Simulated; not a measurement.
# Angle-resolved view of monolayer HfNCl, strain +1 %, part 2 of 2

Wanted: the bands by layer, the work function or ionisation potential, and valence spectra of monolayer HfNCl, strain +1 %. Spin–orbit coupling is left out of the bands unless a step names it.

DFT, PBEsol, plane-wave PAW, scalar-relativistic; PAW set soft_1.

So far, gap on the k-mesh (eV): step 2 (relaxing the atoms) 2.34.

### 3. Bands by layer (continued)

A(k,E), middle over k along the path and E. Zero: valence-band maximum.

Ten even steps from '0' (0.0 eV⁻¹) to '9' (3.0 eV⁻¹), each cell a mean:
```
443322443100000124432233332334
446432002531112431134443344544
000244442345655322333344332000
001233333210001222134433443000
332003336577877555522333100233
000330000001110000000000231000
433100000000000000000000002334
000000000000000000000000000000
000000000000000000000000000000
000000000000000000000000000000
431000001233333210000000000234
013432321000000012333477877310
533343200012221112244643311345
135555665432123445442100024541
643211122111211111222332333246
111001233310001343323456532111
234444554578887555543222333222
332333345689998654433322224443
333344333210001233210000000023
000000000000000000023311122100
000000000000000000000001100000
000000000000000000000000000000
```
Columns: k along the path (Å⁻¹) from 0 to 2.75; rows upwards: E (eV) from -6.52 to 6.26.

Peaks of A(k,E) at the labelled points: for each region the eleven nearest the zero at most, each over 6 % of that point's highest, and the highest may be left out; weight and spread sum the levels within three half widths or 0.3 eV, so near peaks share levels. Peaks of the spectral function, the first 40 of 98 rows:

| point | weight on | E (eV) | A (1/eV) | weight near the peak | rms spread of levels (eV) |
| --- | --- | --- | --- | --- | --- |
| K | total | -4.46 | 12.82 | 2 | 0 |
| K | total | -3.72 | 7.478 | 3 | 0.082 |
| K | total | -3.56 | 13.04 | 3 | 0.082 |
| K | total | -3 | 8.901 | 2 | 0.035 |
| K | total | -2.96 | 8.918 | 2 | 0.035 |
| K | total | -2.12 | 12.81 | 2 | 0 |
| K | total | -1.22 | 12.57 | 2 | 0 |
| K | total | -0.02 | 6.367 | 1 | 0 |
| K | total | 2.34 | 6.189 | 1 | 0 |
| K | total | 3.68 | 6.325 | 1 | 0 |
| K | total | 5.5 | 12.87 | 2 | 0 |
| K | top | -4.46 | 4.051 | 0.633 | 0 |
| K | top | -3.56 | 5.647 | 0.969 | 0.045 |
| K | top | -3 | 3.852 | 0.865 | 0.035 |
| K | top | -2.96 | 3.798 | 0.865 | 0.035 |
| K | top | -2.12 | 2.533 | 0.394 | 0 |
| K | top | -1.22 | 2.29 | 0.364 | 0 |
| K | top | 2.34 | 0.681 | 0.11 | 0 |
| K | top | 3.68 | 0.984 | 0.155 | 0 |
| K | top | 5.5 | 3.568 | 0.555 | 0 |
| K | top | 5.88 | 1.724 | 0.255 | 0 |
| K | top | 6.24 | 1.868 | 0.284 | 0 |
| K | middle | -4.46 | 4.649 | 0.725 | 0 |
| K | middle | -3.72 | 5.535 | 1.052 | 0.068 |
| K | middle | -3.56 | 1.725 | 1.052 | 0.068 |
| K | middle | -2.96 | 1.289 | 0.263 | 0.035 |
| K | middle | -2.12 | 7.691 | 1.205 | 0 |
| K | middle | -1.22 | 7.873 | 1.254 | 0 |
| K | middle | -0.02 | 5.743 | 0.904 | 0 |
| K | middle | 2.34 | 4.753 | 0.769 | 0 |
| K | middle | 3.68 | 4.259 | 0.674 | 0 |
| K | middle | 5.5 | 5.658 | 0.878 | 0 |
| K | middle | 5.88 | 3.229 | 0.481 | 0 |
| Γ | total | -3.9 | 18.84 | 3 | 0.001 |
| Γ | total | -3.38 | 8.885 | 3 | 0.051 |
| Γ | total | -3.3 | 13.7 | 3 | 0.051 |
| Γ | total | -2.1 | 6.475 | 1 | 0 |
| Γ | total | -1.28 | 17.62 | 4 | 0.034 |
| Γ | total | -1.24 | 17.63 | 4 | 0.034 |
| Γ | total | 0 | 6.324 | 1 | 0 |

The DOS has structure finer than the step of the table below, so its rows give means over 1 eV, whole bins alone (the curve runs from -16.8 to 5.80 eV). Peaks (eV: height): total -10.7: 109; Hf 4f -10.7: 108; Cl 3p -3.7: 5.05, -3.1: 4.34, -1.4: 3.83, -0.4: 0.941; N 2p -3.7: 2.87, -3.1: 2.12, -1.4: 2.93, -0.4: 3.31; Hf 5d 3.6: 3.35, 4.2: 3.02, 4.8: 3.15, 5.5: 3.85.

* holds the states left over by the projection beside any projected weight of its own. Table of DOS by E, zero at the valence-band maximum; means over each step; 7 of 9 lines; values in states/eV/cell:

| E (eV) | total | Hf 4f | Cl 3p | N 2p | Hf 5d | N 2s | Hf 6s |
| --- | --- | --- | --- | --- | --- | --- | --- |
| -16 | 0 | 0 | 0 | 0 | 0 | 0 | 0 |
| -15 | 1.08 | 0.00109 | 0.00519 | 0.00455 | 0.0223 | 0.0487 | 0.165 |
| -14 | 2.92 | 0.00486 | 0.00996 | 0.00813 | 0.183 | 0.0180 | 0.0904 |
| -13 | 2.45 | 0.123 | 0.00461 | 0.0161 | 0.365 | 1.48 | 0.220 |
| -12 | 1.55 | 0.125 | 0.00292 | 0.00202 | 0.328 | 1.02 | 0.0180 |
| -11 | 26.8 | 26.5 | 0.0115 | 0.0860 | 0.0516 | 0.0992 | 0.0183 |
| -10 | 1.22 | 1.14 | 0.00181 | 0.00453 | 0.0237 | 0.0440 | 0.00368 |
| -9 | 0 | 0 | 0 | 0 | 0 | 0 | 0 |
| -8 | 0 | 0 | 0 | 0 | 0 | 0 | 0 |
| -7 | 0 | 0 | 0 | 0 | 0 | 0 | 0 |
| -6 | 0.00924 | 0 | 0.00224 | 0.00326 | 0.00253 | 0 | 0.00108 |
| -5 | 1.60 | 0.00653 | 0.426 | 0.584 | 0.384 | 0.00477 | 0.154 |
| -4 | 5.89 | 0.0119 | 2.65 | 1.64 | 1.22 | 0.0506 | 0.161 |
| -3 | 5.66 | 0.0138 | 2.92 | 1.35 | 1.14 | 0.0401 | 0.0916 |
| -2 | 5.18 | 0.0235 | 2.98 | 1.45 | 0.577 | 0.0230 | 0.0339 |
| -1 | 3.90 | 0.0232 | 1.38 | 1.86 | 0.539 | 0.00573 | 0.0306 |
| 0 | 1.77 | 0.0105 | 0.314 | 1.21 | 0.179 | 0.00309 | 0.0177 |
| 1 | 0 | 0 | 0 | 0 | 0 | 0 | 0 |
| 2 | 0.119 | 1.2e-4 | 0.00679 | 0.0145 | 0.0942 | 3.8e-5 | 9.5e-4 |
| 3 | 0.901 | 0.00103 | 0.0177 | 0.114 | 0.712 | 0.00367 | 0.0260 |
| 4 | 3.26 | 0.00253 | 0.137 | 0.266 | 2.57 | 0.0272 | 0.108 |
| 5 | 4.14 | 0.00249 | 0.276 | 0.286 | 3.03 | 0.0599 | 0.127 |

Sums over each group's atoms; a table of it gives point samples, which can step over narrow peaks. Table of DOS of the group by E, zero at the valence-band maximum; 7 of 14 lines; values in states/eV:

| E (eV) | layer 2: Hf 4f | layer 3: Hf 4f | layer 1: Cl 3p | other layers: Cl 3p | layer 2: N 2p | layer 3: N 2p | layer 2: Hf 5d |
| --- | --- | --- | --- | --- | --- | --- | --- |
| -16 | 0 | 0 | 0 | 0 | 0 | 0 | 0 |
| -15 | 4.0e-4 | 4.0e-4 | 0.00141 | 0.00141 | 7.5e-4 | 7.5e-4 | 0.00139 |
| -14 | 0.00140 | 0.00140 | 0.00206 | 0.00206 | 0.00173 | 0.00173 | 0.0536 |
| -13 | 0.0345 | 0.0345 | 0.00207 | 0.00207 | 0.00953 | 0.00953 | 0.116 |
| -12 | 0.00905 | 0.00905 | 2.2e-4 | 2.2e-4 | 1.1e-4 | 1.1e-4 | 0.0241 |
| -11 | 3.62 | 3.62 | 0.00125 | 0.00125 | 0.0154 | 0.0154 | 0.00115 |
| -10 | 0.00150 | 0.00150 | 5.1e-6 | 5.1e-6 | 5.7e-6 | 5.7e-6 | 5.8e-5 |
| -9 | 0 | 0 | 0 | 0 | 0 | 0 | 0 |
| -8 | 0 | 0 | 0 | 0 | 0 | 0 | 0 |
| -7 | 0 | 0 | 0 | 0 | 0 | 0 | 0 |
| -6 | 0 | 0 | 0 | 0 | 0 | 0 | 0 |
| -5 | 0.00326 | 0.00326 | 0.200 | 0.200 | 0.290 | 0.290 | 0.196 |
| -4 | 0.00533 | 0.00533 | 1.44 | 1.44 | 0.778 | 0.778 | 0.662 |
| -3 | 0.00881 | 0.00881 | 1.83 | 1.83 | 0.842 | 0.842 | 0.736 |
| -2 | 0.0130 | 0.0130 | 1.64 | 1.64 | 0.765 | 0.765 | 0.304 |
| -1 | 0.00819 | 0.00819 | 0.331 | 0.331 | 0.736 | 0.736 | 0.239 |
| 0 | 0.00373 | 0.00373 | 0.112 | 0.112 | 0.462 | 0.462 | 0.0536 |
| 1 | 0 | 0 | 0 | 0 | 0 | 0 | 0 |
| 2 | 0 | 0 | 7.0e-5 | 7.0e-5 | 1.2e-4 | 1.2e-4 | 7.8e-4 |
| 3 | 4.5e-4 | 4.5e-4 | 0.00681 | 0.00681 | 0.0507 | 0.0507 | 0.271 |
| 4 | 0.00115 | 0.00115 | 0.0681 | 0.0681 | 0.114 | 0.114 | 1.15 |
| 5 | 0.00108 | 0.00108 | 0.120 | 0.120 | 0.124 | 0.124 | 1.42 |

This run's widths, added to any smearing of the DOS itself: Gaussian 0.35 eV, Lorentzian 0.2 eV plus 0.05 an eV of depth. Table of intensity by binding energy, zero at the valence-band maximum; values in % of the maximum within 13 eV:

| binding energy (eV) | 21.2 eV | 150 eV | 600 eV | 1486.7 eV | 5414.7 eV |
| --- | --- | --- | --- | --- | --- |
| -1 | 2.11 | 0.410 | 0.153 | 0.160 | 0.260 |
| 0 | 21.3 | 2.53 | 0.414 | 0.457 | 1.18 |
| 1 | 48.7 | 6.40 | 0.925 | 1.04 | 2.92 |
| 2 | 84.6 | 13.3 | 1.74 | 1.73 | 4.25 |
| 3 | 92.6 | 13.9 | 1.95 | 2.25 | 6.89 |
| 4 | 80.2 | 11.7 | 1.78 | 2.14 | 6.80 |
| 5 | 21.9 | 3.28 | 0.876 | 1.05 | 2.88 |
| 6 | 3.74 | 1.26 | 0.797 | 0.827 | 1.15 |
| 7 | 1.50 | 1.43 | 1.20 | 1.22 | 1.39 |
| 8 | 0.869 | 2.38 | 2.21 | 2.22 | 2.39 |
| 9 | 0.575 | 5.61 | 5.45 | 5.47 | 5.66 |
| 10 | - | 28.5 | 28.3 | 28.3 | 28.6 |
| 11 | - | 74.2 | 74.0 | 74.1 | 74.3 |
| 12 | - | 12.0 | 10.2 | 10.5 | 13.0 |
| 13 | - | 7.36 | 4.32 | 4.77 | 9.55 |
| 14 | - | 8.40 | 2.96 | 3.89 | 14.4 |
| 15 | - | 5.12 | 1.76 | 2.33 | 8.96 |
| 16 | - | 1.49 | 0.769 | 0.889 | 2.27 |

Maxima picked by a test of local sharpness, so broad peaks and shoulders can be missing; peaks within 0.45 eV of a curve's cut are left out. Valence peaks, by row:

| photon energy (eV) | binding energy (eV) | height (% of the maximum within 13 eV) | main shell | its share (%) |
| --- | --- | --- | --- | --- |
| 21.2 | 3.671 | 100 | Cl 3p | 64.14 |
| 21.2 | 3.171 | 95.54 | Cl 3p | 65.71 |
| 21.2 | 1.571 | 89.31 | Cl 3p | 66.42 |
| 21.2 | 0.4215 | 42.2 | N 2p | 54.53 |
| 150 | 14.32 | 9.932 | Cl 3s | 82.66 |
| 150 | 10.72 | 100 | Hf 4f | 99.21 |
| 150 | 3.671 | 14.59 | Cl 3p | 83.46 |
| 150 | 3.122 | 14.11 | Cl 3p | 85.23 |
| 150 | 1.821 | 13.41 | Cl 3p | 85.98 |
| 600 | 10.72 | 100 | Hf 4f | 99.84 |
| 1487 | 14.27 | 4.241 | Cl 3s | 63.13 |
| 1487 | 10.72 | 100 | Hf 4f | 99.75 |
| 5415 | 14.32 | 17.75 | Cl 3s | 85.56 |
| 5415 | 10.72 | 100 | Hf 4f | 98.86 |
| 5415 | 3.671 | 7.885 | Hf 5d | 66.3 |

The planar mean, electrostatic potential oscillates, so the rows of the table below give means over windows of 1 Å about each position, cut where the curve ends. Its maxima inside the range that stand out by 2 % of the span (Å: eV): 8.4: -1.55, 10.6: 1.26, 12.8: -1.55. Its minima: 7.7: -4.25, 9.6: -12.4, 11.6: -12.4, 13.5: -4.25.

From the valence-band maximum. Table of planar mean, electrostatic potential by z; means over each step:

| z (Å) | planar mean, electrostatic potential (eV) |
| --- | --- |
| 0 | 6.73 |
| 1 | 6.73 |
| 2 | 6.73 |
| 3 | 6.73 |
| 4 | 6.73 |
| 5 | 6.72 |
| 6 | 6.42 |
| 7 | 0.806 |
| 8 | -3.04 |
| 9 | -7.34 |
| 10 | -7.13 |
| 11 | -4.43 |
| 12 | -9.17 |
| 13 | -2.88 |
| 14 | -1.07 |
| 15 | 6.08 |
| 16 | 6.71 |
| 17 | 6.73 |
| 18 | 6.73 |
| 19 | 6.73 |
| 20 | 6.73 |
| 21 | 6.73 |

The intensity has structure finer than the step of the table below, so its rows give means over 1 eV, whole bins alone (the curve runs from -16.8 to 1.40 eV). Peaks (eV: height): Cl K-beta -3.1: 100.0; Cl K-beta, E along x -2.7: 106; Cl K-beta, E along y -2.7: 106; Cl K-beta, E along z -3.6: 101, -1.8: 99.8; Cl L2,3 -14.3: 99.4.

Shapes are the site's partial DOS without matrix elements, which overweights lines from ligand s bands. The intensity by emission energy less the core level's binding energy, zero at the valence-band maximum; means over each step; 7 of 10 lines; values in % of the unpolarised maximum:

| emission energy less the core level's binding energy (eV) | Cl K-beta | Cl K-beta, E along x | Cl K-beta, E along y | Cl K-beta, E along z | Cl L2,3 | Hf L-beta5 | N K |
| --- | --- | --- | --- | --- | --- | --- | --- |
| -16 | 0.349 | 0.326 | 0.326 | 0.396 | 8.65 | 15.7 | 0.135 |
| -15 | 0.521 | 0.447 | 0.447 | 0.669 | 47.6 | 20.8 | 0.319 |
| -14 | 0.633 | 0.538 | 0.538 | 0.823 | 69.1 | 26.3 | 0.463 |
| -13 | 0.664 | 0.620 | 0.620 | 0.752 | 15.9 | 30.3 | 0.645 |
| -12 | 0.762 | 0.751 | 0.751 | 0.785 | 4.85 | 30.9 | 0.633 |
| -11 | 1.00 | 0.989 | 0.989 | 1.03 | 2.28 | 29.0 | 2.35 |
| -10 | 1.18 | 1.16 | 1.16 | 1.22 | 1.32 | 27.5 | 1.29 |
| -9 | 1.47 | 1.45 | 1.45 | 1.49 | 0.783 | 28.2 | 0.554 |
| -8 | 2.14 | 2.12 | 2.12 | 2.17 | 0.553 | 32.6 | 0.670 |
| -7 | 3.58 | 3.56 | 3.56 | 3.61 | 0.428 | 41.7 | 1.14 |
| -6 | 8.00 | 8.11 | 8.11 | 7.79 | 0.407 | 56.8 | 3.76 |
| -5 | 25.4 | 24.4 | 24.4 | 27.5 | 1.29 | 76.6 | 24.0 |
| -4 | 75.2 | 71.4 | 71.4 | 82.8 | 2.42 | 94.0 | 62.8 |
| -3 | 98.0 | 103 | 103 | 87.9 | 1.78 | 99.2 | 59.8 |
| -2 | 94.3 | 96.0 | 96.0 | 90.9 | 0.583 | 90.9 | 63.8 |
| -1 | 53.7 | 52.8 | 52.8 | 55.6 | 0.232 | 74.9 | 79.6 |
| 0 | 17.7 | 17.4 | 17.4 | 18.3 | 0.315 | 56.3 | 49.6 |

The spectra weight each projected shell by its atomic cross section (Dirac–Hartree–Slater) and angular factor, for linear light with the analyser at 10° from the polarisation. Broadening, on top of any smearing of the DOS itself: a Gaussian of 0.35 eV and a Lorentzian of 0.2 eV plus 0.05 times the binding energy (full widths), Fermi edge at 300 K. Each atom is damped by exp[−depth/(λ cos θ)], θ = 75° from the normal, λ from the universal curve. Curves are cut 10 eV under the photon energy, above any shell that the free atom's threshold puts out of reach, or at the lower edge of the window: 9.7 eV at 21.2 eV, 16.8 eV at 150 eV, 16.8 eV at 600 eV, 16.8 eV at 1486.7 eV and 16.8 eV at 5414.7 eV. A star in tables and legends marks shells that hold the states left over by the projection (0.3 % of the filled ones), a stand-in for orbitals that the files don't project on. Dipole terms alone, which is rough above 3 keV; no background, satellites or final-state effects.

How the area divides among the shells (%):

| shell | 21.2 eV | 150 eV | 600 eV | 1486.7 eV | 5414.7 eV |
| --- | --- | --- | --- | --- | --- |
| Cl 3s | 0.0 | 7.4 | 2.1 | 3.4 | 14.5 |
| Cl 3p | 62.0 | 20.7 | 3.1 | 2.2 | 2.2 |
| Hf 5d | 13.3 | 0.3 | 0.7 | 2.5 | 10.2 |
| Hf 4f | 0.0 | 65.3 | 93.0 | 90.7 | 69.0 |
| N 2s | 0.0 | 3.1 | 0.9 | 1.0 | 2.5 |
| N 2p | 24.7 | 3.2 | 0.2 | 0.1 | 0.0 |

Cross sections used, in Mb an electron:

| shell | 21.2 eV | 150 eV | 600 eV | 1486.7 eV | 5414.7 eV |
| --- | --- | --- | --- | --- | --- |
| Cl 3s | - | 0.079 | 0.0077 | 0.0012 | 5.8e-5 |
| Cl 3p | 2.7 | 0.088 | 0.0047 | 3.8e-4 | 5.6e-6 |
| Hf 5d | 4.4 | 0.0071 | 0.0039 | 1.0e-3 | 4.1e-5 |
| Hf 4f | - | 0.50 | 0.097 | 0.0073 | 6.2e-5 |
| N 2s | - | 0.12 | 0.0060 | 5.8e-4 | 1.4e-5 |
| N 2p | 3.1 | 0.053 | 6.8e-4 | 2.8e-5 | 1.8e-7 |

Regions along c: top from 12.1 to 17.6 Å, middle from 9.1 to 12.1 Å. The top region's edge passes close to a layer, so the weights are only a guide.

States with weight above 0.08 nearest the zero at K of the zone, within the window kept, -5.4 to 6.3 eV (levels that the program groups as degenerate share a row):

| E (eV) | weight, total | weight, top | weight, middle |
| --- | --- | --- | --- |
| -4.46 | 2.00 | 0.63 | 0.72 |
| -3.73 | 1.00 | 0.07 | 0.85 |
| -3.55 | 2.00 | 0.90 | 0.20 |
| -3.02 | 1.00 | 0.44 | 0.11 |
| -2.95 | 1.00 | 0.42 | 0.15 |
| -2.12 | 2.00 | 0.39 | 1.21 |
| -1.22 | 2.00 | 0.36 | 1.25 |
| -0.02 | 1.00 | 0.04 | 0.90 |
| 2.33 | 1.00 | 0.11 | 0.77 |
| 3.68 | 1.00 | 0.15 | 0.67 |

States with weight above 0.08 nearest the zero at Γ of the zone, within the window kept, -5.4 to 6.3 eV (levels that the program groups as degenerate share a row):

| E (eV) | weight, total | weight, top | weight, middle |
| --- | --- | --- | --- |
| -3.91 | 1.00 | 0.27 | 0.46 |
| -3.91 | 2.00 | 0.26 | 1.47 |
| -3.40 | 1.00 | 0.41 | 0.18 |
| -3.29 | 2.00 | 0.30 | 1.37 |
| -2.10 | 1.00 | 0.31 | 0.37 |
| -1.30 | 2.00 | 0.79 | 0.42 |
| -1.23 | 2.00 | 0.84 | 0.32 |
| -0.01 | 1.00 | 0.19 | 0.61 |
| 3.46 | 2.00 | 0.45 | 1.08 |
| 3.83 | 1.00 | 0.18 | 0.63 |

States with weight above 0.08 nearest the zero at M of the zone, within the window kept, -5.4 to 6.3 eV (levels that the program groups as degenerate share a row):

| E (eV) | weight, total | weight, top | weight, middle |
| --- | --- | --- | --- |
| -3.58 | 1.00 | 0.32 | 0.35 |
| -2.97 | 1.00 | 0.15 | 0.70 |
| -2.55 | 1.00 | 0.39 | 0.21 |
| -2.51 | 1.00 | 0.18 | 0.64 |
| -2.36 | 1.00 | 0.48 | 0.04 |
| -2.18 | 1.00 | 0.38 | 0.23 |
| -1.21 | 1.00 | 0.19 | 0.62 |
| -0.57 | 1.00 | 0.04 | 0.91 |
| -0.47 | 1.00 | 0.15 | 0.69 |
| 3.49 | 1.00 | 0.12 | 0.76 |

The largest force component on a free atom is 0.067 eV/Å. The relaxation held a dispersion term that this run leaves out, so the two needn't agree; the term doesn't enter the levels.

### 4. Summary of results

- ionisation potential: 6.73 eV
- electron affinity (Kohn–Sham): 4.40 eV
- Hf 5d centre of the filled part above −10 eV, from the plotted curve, layer 3: -2.96 eV

**Reading.** The valence top of monolayer HfNCl, strain +1 % lies 6.73 eV below the vacuum and the lowest empty level 4.40 eV. The gap on the path is nearly direct (the least direct gap, at K, is within 0.03 eV). At 21.2 eV the valence spectrum has its highest listed peaks within 9.25 eV at 0.4 eV (N 2p), 1.6 eV (Cl 3p), 3.2 eV (Cl 3p) and 3.7 eV (Cl 3p). At 1486.7 eV the valence spectrum has its highest listed peak within 13 eV at 10.7 eV (Hf 4f). The shell named is the one with most of the intensity, cross sections included, not always the one with most states there. In the main run, from 1486.7 eV towards hard X-rays the Cl 3s share grows by 11 points, as its cross section falls more slowly with photon energy than those of the shells it gains on. The structure comes from a computed Materials Project entry, not from a measurement. The strain counts from the parent's lattice, not from this functional's own. Semilocal functionals put filled localised shells such as Hf 4f too near the top of the filled states. Spin–orbit coupling is left out, which matters for the heavy atoms here. The affinity uses the Kohn–Sham gap, which is too small, so the true affinity is lower and the true ionisation potential usually higher.

Run times and hardware (HfNCl, 6 atoms, cutoff 420 eV), all on 4 threads of Intel Xeon at 2.50GHz (Skylake/Cascade Lake), shared host:

| run | level | k-mesh | wall time |
| --- | --- | --- | --- |
| relaxation of atoms | PBEsol+D3(BJ) | 6×6×1 | 23 s |
| SCF, states at listed k-points and DOS | PBEsol | 12×12×1 | 26 s |

[Logs are printed without paths, hosts, clocks, repeated set-up lines and the standing remarks that a program may print on its own settings, such as how far it seeks lower states.]

[Hosts, paths, dates, database ids (printed as entryN), source tags and the programs' standing remarks are cut or masked in the printed files.]

[Maps of the electrostatic potential energy from the program leave out the sawtooth potential of an applied field or a dipole correction, so their vacuum need not be flat; work functions include it.]
